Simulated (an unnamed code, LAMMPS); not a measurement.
## Forces and charges in liquid 30Gd2O3-70Al2O3 (mol %) at 3000 K (135 atoms)

Aim: energy, forces, charges and density of states of liquid 30Gd2O3-70Al2O3 (mol %) at 3000 K (135 atoms) at a fixed geometry.

Main program and level: unnamed code; Kohn-Sham DFT, r2SCAN, PAW (set soft_2), plane waves.

### 1. The structure

The cell holds 135 atoms: 16 Gd, 38 Al and 81 O. Its edges and angles: a = 11.959 Å, b = 11.959 Å, c = 11.959 Å, α = 90.0°, β = 90.0°, γ = 90.0°. 135 atoms (16 Gd, 38 Al, 81 O) placed at random at 4.7 g/cm³, melted at 4000 K for 10 ps at fixed volume with the Morse and Coulomb pair potential with partial charges (Pedone, Malavasi, Menziani, Cormack and Segre, J. Phys. Chem. B 110, 11780 (2006)). Snapshot at the end of a hold of 10 ps at 3000 K and fixed volume.

Before any run, some limits are plain. The network of bonds at the start is that of the classical potential that made the cell, and needn't be the one that DFT or experiment would give. Without a Hubbard term or exact exchange, open shells on Gd are likely too delocalised. Only the Γ point is sampled, in a cell whose shortest periodic width is 12 Å. Spin–orbit coupling is left out, which matters for the levels of the heavy elements.

### 2. Making the structure

A classical potential supplies the starting structure, since it reaches far longer times than DFT.

This step: classical MD, Morse and Coulomb pair potential with partial charges (Pedone, Malavasi, Menziani, Cormack and Segre, J. Phys. Chem. B 110, 11780 (2006)) (LAMMPS 22 Jul 2025 - Update 4).

Contents of in.lmp:

```
# melt-quench of Gd16Al38O81
units metal
atom_style charge
boundary p p p
region box block 0 11.9593 0 11.9593 0 11.9593
create_box 3 box
mass 1 157.2500   # Gd
mass 2 26.9815   # Al
mass 3 15.9990   # O
create_atoms 1 random 16 760077 NULL overlap 1.5 maxtry 2000
create_atoms 2 random 38 760084 NULL overlap 1.5 maxtry 2000
create_atoms 3 random 81 760091 NULL overlap 1.5 maxtry 2000
pair_style hybrid/overlay pedone 5.5 coul/long 8.0
pair_coeff * * coul/long
pair_coeff 1 3 pedone 0.000132 2.013000 4.351589 3   # Gd-O
pair_coeff 2 3 pedone 0.361581 1.900442 2.164818 0.9   # Al-O
pair_coeff 3 3 pedone 0.042395 1.379316 3.618701 22   # O-O
set type 1 charge 1.8
set type 2 charge 1.8
set type 3 charge -1.2
kspace_style pppm 1.0e-4
neigh_modify delay 0 every 1 check yes
thermo_style custom step time temp pe press density
thermo_modify norm yes
timestep 0.002
thermo 100
min_style cg
minimize 1e-4 1e-4 200 2000
reset_timestep 0
velocity all create 4000 760078 mom yes dist gaussian
fix lim all nve/limit 0.05
fix lan all langevin 4000 4000 0.2 760079 zero yes
thermo 500
run 1000 post no
# [... 10 lines left out ...]
compute msd all msd com yes
thermo 1250
fix md all nvt temp 3000 3000 0.2
run 5000 post no
print "== T3000: mean square displacement over the hold $(c_msd[4]:%.2f) A^2"
unfix md
uncompute msd
write_dump all custom T3000.dump id type xs ys zs modify sort id
```

Run with:

```sh
lmp -in in.lmp -log none -nocite
```

Numbers of over 12 decimals in the logs are rounded to 6 here.

The log of the run:

```text
LAMMPS (22 Jul 2025 - Update 4)
Created orthogonal box = (0 0 0) to (11.9593 11.9593 11.9593)
Created 16 atoms
Created 38 atoms
Created 81 atoms
PPPM initialization ...
  G vector (1/distance) = 0.37375155
  grid = 12 12 12
  estimated relative force accuracy = 7.9326618e-05
   Step          Time           Temp          PotEng         Press         Density
         0   0              0             -2.2662343      660829.49      4.695991
        75   0.15           0             -12.386311     -18472.597      4.695991
Minimization stats:
  Stopping criterion = energy tolerance
  Energy initial, next-to-last, final =
     -2.26623432921265  -12.3850946850649  -12.3863106827903
  Force two-norm initial, final = 303.43686 2.3002211
  Iterations, force evaluations = 75 90
   Step          Time           Temp          PotEng         Press         Density
         0   0              4000          -12.386311      24791.859      4.695991
       500   1              1961.1792     -12.149614      17831.077      4.695991
      1000   2              2015.4955     -12.174073      23055.511      4.695991
   Step          Time           Temp          PotEng         Press         Density
      1000   2              2015.4955     -12.174073      23055.511      4.695991
      1666   3.332          4450.9862     -11.841184      54438.672      4.695991
      2499   4.998          4029.5659     -11.840756      36070.242      4.695991
      3332   6.664          3250.8497     -11.862377      46370.292      4.695991
      4165   8.33           4688.945      -11.88338       82385.006      4.695991
      4998   9.996          3977.4843     -11.898295      40471.64       4.695991
      5831   11.662         3402.0583     -11.892337      51670.216      4.695991
[... 1 line left out ...]
   Step          Time           Temp          PotEng         Press         Density
[... 5 lines left out ...]
   Step          Time           Temp          PotEng         Press         Density
[... 2 lines left out ...]
     12500   25             3072.5242     -12.023672      42637.836      4.695991
     13750   27.5           2979.3766     -12.065721      38177.071      4.695991
     15000   30             3112.1326     -12.017395      38965.251      4.695991
     16000   32             2948.152      -12.039088      31118.257      4.695991
== T3000: mean square displacement over the hold 29.86 A^2
```

### 3. Plane-wave single point

One self-consistent run at the given positions yields energy and forces.

This step: Kohn-Sham DFT, PBE, PAW (set soft_2), plane waves (unnamed code).

Contents of input.yaml:

```yaml
crystal:
  lattice:
    - [11.9593, 0.0, 0.0]
    - [0.0, 11.9593, 0.0]
    - [0.0, 0.0, 11.9593]
  atoms:
    - { symbol: Gd, position: [0.19317, 0.27462, 0.74874], spin: -7.0 }
    - { symbol: Gd, position: [0.7244, 0.06821, 0.88241], spin: 7.0 }
    - { symbol: Gd, position: [0.62344, 0.05221, 0.58764], spin: 7.0 }
    - { symbol: Gd, position: [0.38476, 0.20536, 0.40465], spin: 7.0 }
    - { symbol: Gd, position: [0.82527, 0.27363, 0.1473], spin: -7.0 }
    - { symbol: Gd, position: [0.00352, 0.03407, 0.02386], spin: 7.0 }
    - { symbol: Gd, position: [0.35467, 0.95835, 0.26599], spin: -7.0 }
    - { symbol: Gd, position: [0.08715, 0.11484, 0.31044], spin: -7.0 }
    - { symbol: Gd, position: [0.43006, 0.18812, 0.71626], spin: -7.0 }
    - { symbol: Gd, position: [0.86267, 0.5258, 0.93258], spin: 7.0 }
    - { symbol: Gd, position: [0.63254, 0.09895, 0.2466], spin: 7.0 }
    - { symbol: Gd, position: [0.08974, 0.75727, 0.07925], spin: -7.0 }
    - { symbol: Gd, position: [0.86339, 0.22944, 0.72677], spin: -7.0 }
    - { symbol: Gd, position: [0.09582, 0.38498, 0.20095], spin: -7.0 }
    - { symbol: Gd, position: [0.65873, 0.77477, 0.65143], spin: 7.0 }
    - { symbol: Gd, position: [0.9081, 0.53582, 0.36331], spin: 7.0 }
    - { symbol: Al, position: [0.46193, 0.62148, 0.17982] }
    - { symbol: Al, position: [0.09637, 0.99757, 0.80372] }
    - { symbol: Al, position: [0.15983, 0.85945, 0.59115] }
    - { symbol: Al, position: [0.31649, 0.46962, 0.65037] }
    - { symbol: Al, position: [0.58992, 0.71794, 0.37218] }
    - { symbol: Al, position: [0.47687, 0.06947, 0.98154] }
    - { symbol: Al, position: [0.40736, 0.43002, 0.87515] }
    - { symbol: Al, position: [0.89085, 0.07202, 0.50889] }
    - { symbol: Al, position: [0.37298, 0.76322, 0.47397] }
    - { symbol: Al, position: [0.26198, 0.57408, 0.07049] }
    - { symbol: Al, position: [0.01764, 0.44448, 0.67979] }
    - { symbol: Al, position: [0.36092, 0.39942, 0.23451] }
    - { symbol: Al, position: [0.79065, 0.89825, 0.38335] }
    - { symbol: Al, position: [0.72979, 0.77488, 0.92152] }
    - { symbol: Al, position: [0.80587, 0.91343, 0.13922] }
    - { symbol: Al, position: [0.91623, 0.64457, 0.61134] }
    [... 97 atom lines left out ...]
    - { symbol: O, position: [0.55701, 0.24785, 0.56941] }
    - { symbol: O, position: [0.58747, 0.40639, 0.42206] }
    - { symbol: O, position: [0.95341, 0.70072, 0.25397] }
    - { symbol: O, position: [0.36482, 0.35875, 0.755] }
    - { symbol: O, position: [0.73429, 0.88047, 0.81415] }
    - { symbol: O, position: [0.84355, 0.76091, 0.64721] }
magnetization:
  spin_polarized: true
kpoints:
  mp_grid: { grid: [1, 1, 1] }
hamiltonian:
  xc: pbe
scf:
  occupations: { method: fermi_dirac, width: 0.025 }
output:
  forces: true
  stress: true
  populations: true
  dos:
    method: { smearing: { sigma: 0.08 } }
    de: 0.1
    projected: { site_lists: { Al: [Al], Gd: [Gd], O: [O] } }
  eigenvalues: true
  write_density: true
  write_potential: true
  volumetric_format: npy
  elf: true
```

Run with:

```sh
dft run input.yaml --threads 4 --pin off --max-ram 8192MiB --backend cpu --events-out ev --progress --plain --runs-dir out
```

The log of the run:

```text
Gd: projections on atomic orbitals take those of the free atom [Kr 4d10] 4f7 5s2 5p6 5d1 6s2, of charge +0.00 (hamiltonian.pseudopotentials.projection_atoms); the dataset's partial waves leave at most 2.5e-4 of an orbital's norm unspanned inside its sphere
Engine: dft, aarch64-unknown-linux-gnu
Pseudopotentials: kind: paw
Pseudopotential: Gd, paw, valence charge 18, recommended cutoff 420 eV (normal), Gd.paw
Pseudopotential: Al, paw, valence charge 3, recommended cutoff 420 eV (normal), Al.paw
Pseudopotential: O, paw, valence charge 6, recommended cutoff 420 eV (normal), O.paw
[... 5 lines on functional and potentials left out ...]
Crystal: 135 atoms, lattice volume = 1710.477 Å³
Basis set: ecut = 420 eV, 33371 PW (Γ), exchange–correlation on 160×160×160 points (8 copies of the dense FFT grid, shifted against one another)
Bands: 635, of which v1, the nominal top of the filled ones, is band 444 counted from 1 (443 counted from 0)
Symmetry: 1 space group operations
Space group: P1 (ITA 1), of the structure as read, at distance tolerance 1.2e-4 Å
Magnetic group: BNS 1.1 (UNI 1), of the structure as read, at distance tolerance 1.2e-4 Å
k-points: 1
[... 7 lines on functional and potentials left out ...]
Initial density: superposition of atomic densities (chi_scale 0.1, normalization cell, long waves of neutral atoms (reshape's long-wave potential 2.28 eV rms, cloud 2.62 Å wide))
Starting moments: Σ|m| = 112 μB on 16 of 135 sites
Starting magnetic order: compensated ferrimagnet; no operation exchanges its spin sublattices
Initial wavefunctions: pseudopotential atomic-orbital guess
Functional: x = pbe(κ = 0.804, μ = 0.219515), c = pbe(β = 0.066725)
SCF iter   1: F=—  HF=-216299.974722 eV  |F-HF|=—  |Δ(HF+E_count)|=         —  Δρ=3.71e-1 (↑3.71e-1 ↓3.71e-1)  dr2=1.28e4  dr2_m=4.40e2  M=-0.275 μB ∫|m|=10.476 μB  β_m=0.02  ethr=3.10e-3  ⟨swp⟩=6.0  Hψ=4855  notcnv=0  defer=128
Mixer restart at iter 1: flushing history
preconditioner: auto → Kerker (q_TF=auto, 2.446 Å⁻¹)  [metal: Δε(μ)=0.009 eV  Ē_g=13.005 eV  σ=0.025 eV  W_gap=0.09  n_scr=436 (ndim 8)  ℏωp=26.3 eV  f_vac=0.007  D(μ)=88.62/eV (n_scr^D=798)]
spin=Collinear: Kerker preconditioning applied to the charge; magnetization (m = ρ↑ − ρ↓) channel mixes plain (no charge-response kernel on spin).
SCF iter   2: F=—  HF=-216058.811090 eV  |F-HF|=—  |Δ(HF+E_count)|=    2.41e2  Δρ=3.50e-1 (↑3.50e-1 ↓3.45e-1)  dr2=1.15e4  dr2_m=3.88e2  M=1.408 μB ∫|m|=12.636 μB  β_m=0.02  ethr=3.10e-3  ⟨swp⟩=2.5  Hψ=2391  notcnv=0  defer=308
Mixer restart at iter 2: flushing history
SCF iter   3: F=—  HF=-215883.514534 eV  |F-HF|=—  |Δ(HF+E_count)|=    1.75e2  Δρ=2.26e-1 (↑2.26e-1 ↓1.96e-1)  dr2=3.76e3  dr2_m=2.09e2  M=7.972 μB ∫|m|=67.262 μB  β_m=0.03  ethr=3.10e-3  ⟨swp⟩=3.0  Hψ=2493  notcnv=0  defer=278
Mixer restart at iter 3: flushing history
SCF iter   4: F=—  HF=-215859.153434 eV  |F-HF|=—  |Δ(HF+E_count)|=    2.44e1  Δρ=1.61e-1 (↑1.61e-1 ↓1.39e-1)  dr2=1.24e3  dr2_m=2.18e2  M=1.210 μB ∫|m|=95.202 μB  β_m=0.02  ethr=3.10e-3  ⟨swp⟩=4.0  Hψ=2464  notcnv=0  defer=275
Mixer restart at iter 4: flushing history
SCF iter   5: F=—  HF=-215853.659138 eV  |F-HF|=—  |Δ(HF+E_count)|=    5.49e0  Δρ=1.42e-1 (↑1.42e-1 ↓1.37e-1)  dr2=2.84e2  dr2_m=2.71e2  M=1.676 μB ∫|m|=108.608 μB  β_m=0.03  ethr=3.10e-3  ⟨swp⟩=2.5  Hψ=1242  notcnv=0  defer=270
Mixer restart at iter 5: flushing history
[...]
spin-set hold released at iteration 17 (site moments' squared step at or under half its running peak, from the soft ceiling on): the magnetisation degrees of freedom join the quasi-Newton model from the next iteration; the mixer history was flushed
[...]
preconditioner: auto → Resta (q_TF=auto, 2.446 Å⁻¹)  ε∞=5.2  [insulator: Δε(μ)=0.625 eV  Ē_g=12.893 eV  σ=0.025 eV  W_gap=1.00  n_scr=436 (ndim 8)  ℏωp=26.3 eV  f_vac=0.047  D(μ)=0.00/eV (n_scr^D=0)  ε∞_Penn≈5.2]
spin=Collinear: Resta preconditioning applied to the charge; magnetization (m = ρ↑ − ρ↓) channel mixes plain (no charge-response kernel on spin).
[...]
SCF iter  70: F=—  HF=-215835.523680 eV  |F-HF|=—  |Δ(HF+E_count)|=   3.88e-2  Δρ=6.10e-4 (↑6.10e-4 ↓3.37e-4)  dr2=1.28e-2  dr2_m=1.45e-3  M=0.000 μB ∫|m|=111.998 μB  β_m=0.65  ethr=1.51e-5  ⟨swp⟩=8.0  Hψ=2584  notcnv=0  defer=346
SCF iter  71: F=—  HF=-215835.521719 eV  |F-HF|=—  |Δ(HF+E_count)|=   1.96e-3  Δρ=2.21e-4 (↑2.21e-4 ↓1.82e-4)  dr2=2.49e-3  dr2_m=2.02e-4  M=0.000 μB ∫|m|=112.019 μB  β_m=0.73  ethr=1.44e-6  ⟨swp⟩=4.5  Hψ=2498  notcnv=0  defer=348
SCF iter  72: F=—  HF=-215835.521985 eV  |F-HF|=—  |Δ(HF+E_count)|=   2.66e-4  Δρ=2.97e-4 (↑2.97e-4 ↓1.37e-4)  dr2=3.11e-3  dr2_m=1.94e-4  M=0.000 μB ∫|m|=112.002 μB  β_m=0.64  ethr=2.81e-7  ⟨swp⟩=6.0  Hψ=2267  notcnv=0  defer=349
SCF iter  73: F=—  HF=-215835.521749 eV  |F-HF|=—  |Δ(HF+E_count)|=   2.36e-4  Δρ=2.51e-4 (↑2.51e-4 ↓5.62e-5)  dr2=2.03e-3  dr2_m=1.97e-4  M=0.000 μB ∫|m|=112.022 μB  β_m=0.48  ethr=2.81e-7  ⟨swp⟩=5.5  Hψ=1970  notcnv=0  defer=348
SCF iter  74: F=—  HF=-215835.521445 eV  |F-HF|=—  |Δ(HF+E_count)|=   3.04e-4  Δρ=8.93e-5 (↑8.93e-5 ↓2.94e-5)  dr2=3.16e-4  dr2_m=2.80e-5  M=0.000 μB ∫|m|=112.017 μB  β_m=0.67  ethr=2.29e-7  ⟨swp⟩=2.0  Hψ=2123  notcnv=0  defer=345
SCF iter  75: F=—  HF=-215835.521433 eV  |F-HF|=—  |Δ(HF+E_count)|=   1.17e-5  Δρ=6.15e-5 (↑6.15e-5 ↓2.31e-5)  dr2=1.52e-4  dr2_m=9.83e-6  M=0.000 μB ∫|m|=112.016 μB  β_m=0.61  ethr=3.56e-8  ⟨swp⟩=3.5  Hψ=2055  notcnv=0  defer=345
SCF iter  76: F=—  HF=-215835.521419 eV  |F-HF|=—  |Δ(HF+E_count)|=   1.38e-5  Δρ=3.16e-5 (↑3.16e-5 ↓7.39e-6)  dr2=3.06e-5  dr2_m=3.69e-6  M=0.000 μB ∫|m|=112.012 μB  β_m=0.57  ethr=1.71e-8  ⟨swp⟩=2.5  Hψ=2059  notcnv=0  defer=345
SCF iter  77: F=—  HF=-215835.521587 eV  |F-HF|=—  |Δ(HF+E_count)|=   1.67e-4  Δρ=7.84e-6 (↑7.84e-6 ↓6.11e-6)  dr2=3.16e-6  dr2_m=1.50e-7  M=0.000 μB ∫|m|=112.013 μB  β_m=0.58  ethr=3.44e-9  ⟨swp⟩=3.0  Hψ=2266  notcnv=0  defer=344
SCF iter  78: F=—  HF=-215835.521587 eV  |F-HF|=—  |Δ(HF+E_count)|=   5.25e-7  Δρ=3.43e-6 (↑3.43e-6 ↓3.11e-6)  dr2=9.05e-7  dr2_m=1.30e-8  M=0.000 μB ∫|m|=112.013 μB  β_m=0.64  ethr=3.56e-10  ⟨swp⟩=3.5  Hψ=1954  notcnv=0  defer=344
SCF iter  79: F=—  HF=-215835.521588 eV  |F-HF|=—  |Δ(HF+E_count)|=   5.38e-7  Δρ=3.17e-6 (↑3.17e-6 ↓1.46e-6)  dr2=3.57e-7  dr2_m=3.29e-8  M=0.000 μB ∫|m|=112.013 μB  β_m=0.65  ethr=1.02e-10  ⟨swp⟩=3.5  Hψ=1931  notcnv=0  defer=344
```

Wall time 21 min (4 threads of Arm Neoverse N1, shared host); peak memory 4.7 GiB.

Reading the cycles: dr2 is the Hartree energy of the density residual (eV), the measure of convergence; HF is the Harris–Foulkes estimate of the energy, which meets the free energy F at convergence.

Residual by cycle:

cycle, log10 residual and a bar from the least value:
```
        1        4.1 ##############################
        8        2.4 #########################
       15        3.3 ############################
       22        3.5 ############################
       29        3.7 #############################
       36        3.0 ###########################
       44        3.3 ############################
       51        2.5 #########################
       58        3.1 ###########################
       65        0.0 ##################
       72       -2.5 ###########
       79       -6.4
```

The run was cut off at its time limit.

After 79 cycles the residual stands at 3.6e-7.

(Part 1 of 3 ends here.)

[Logs are printed without paths, hosts, clocks, repeated set-up lines and the standing remarks that a program may print on its own settings, such as how far it seeks lower states.]

[Hosts, paths, dates, database ids (printed as entryN), source tags and the programs' standing remarks are cut or masked in the printed files.]
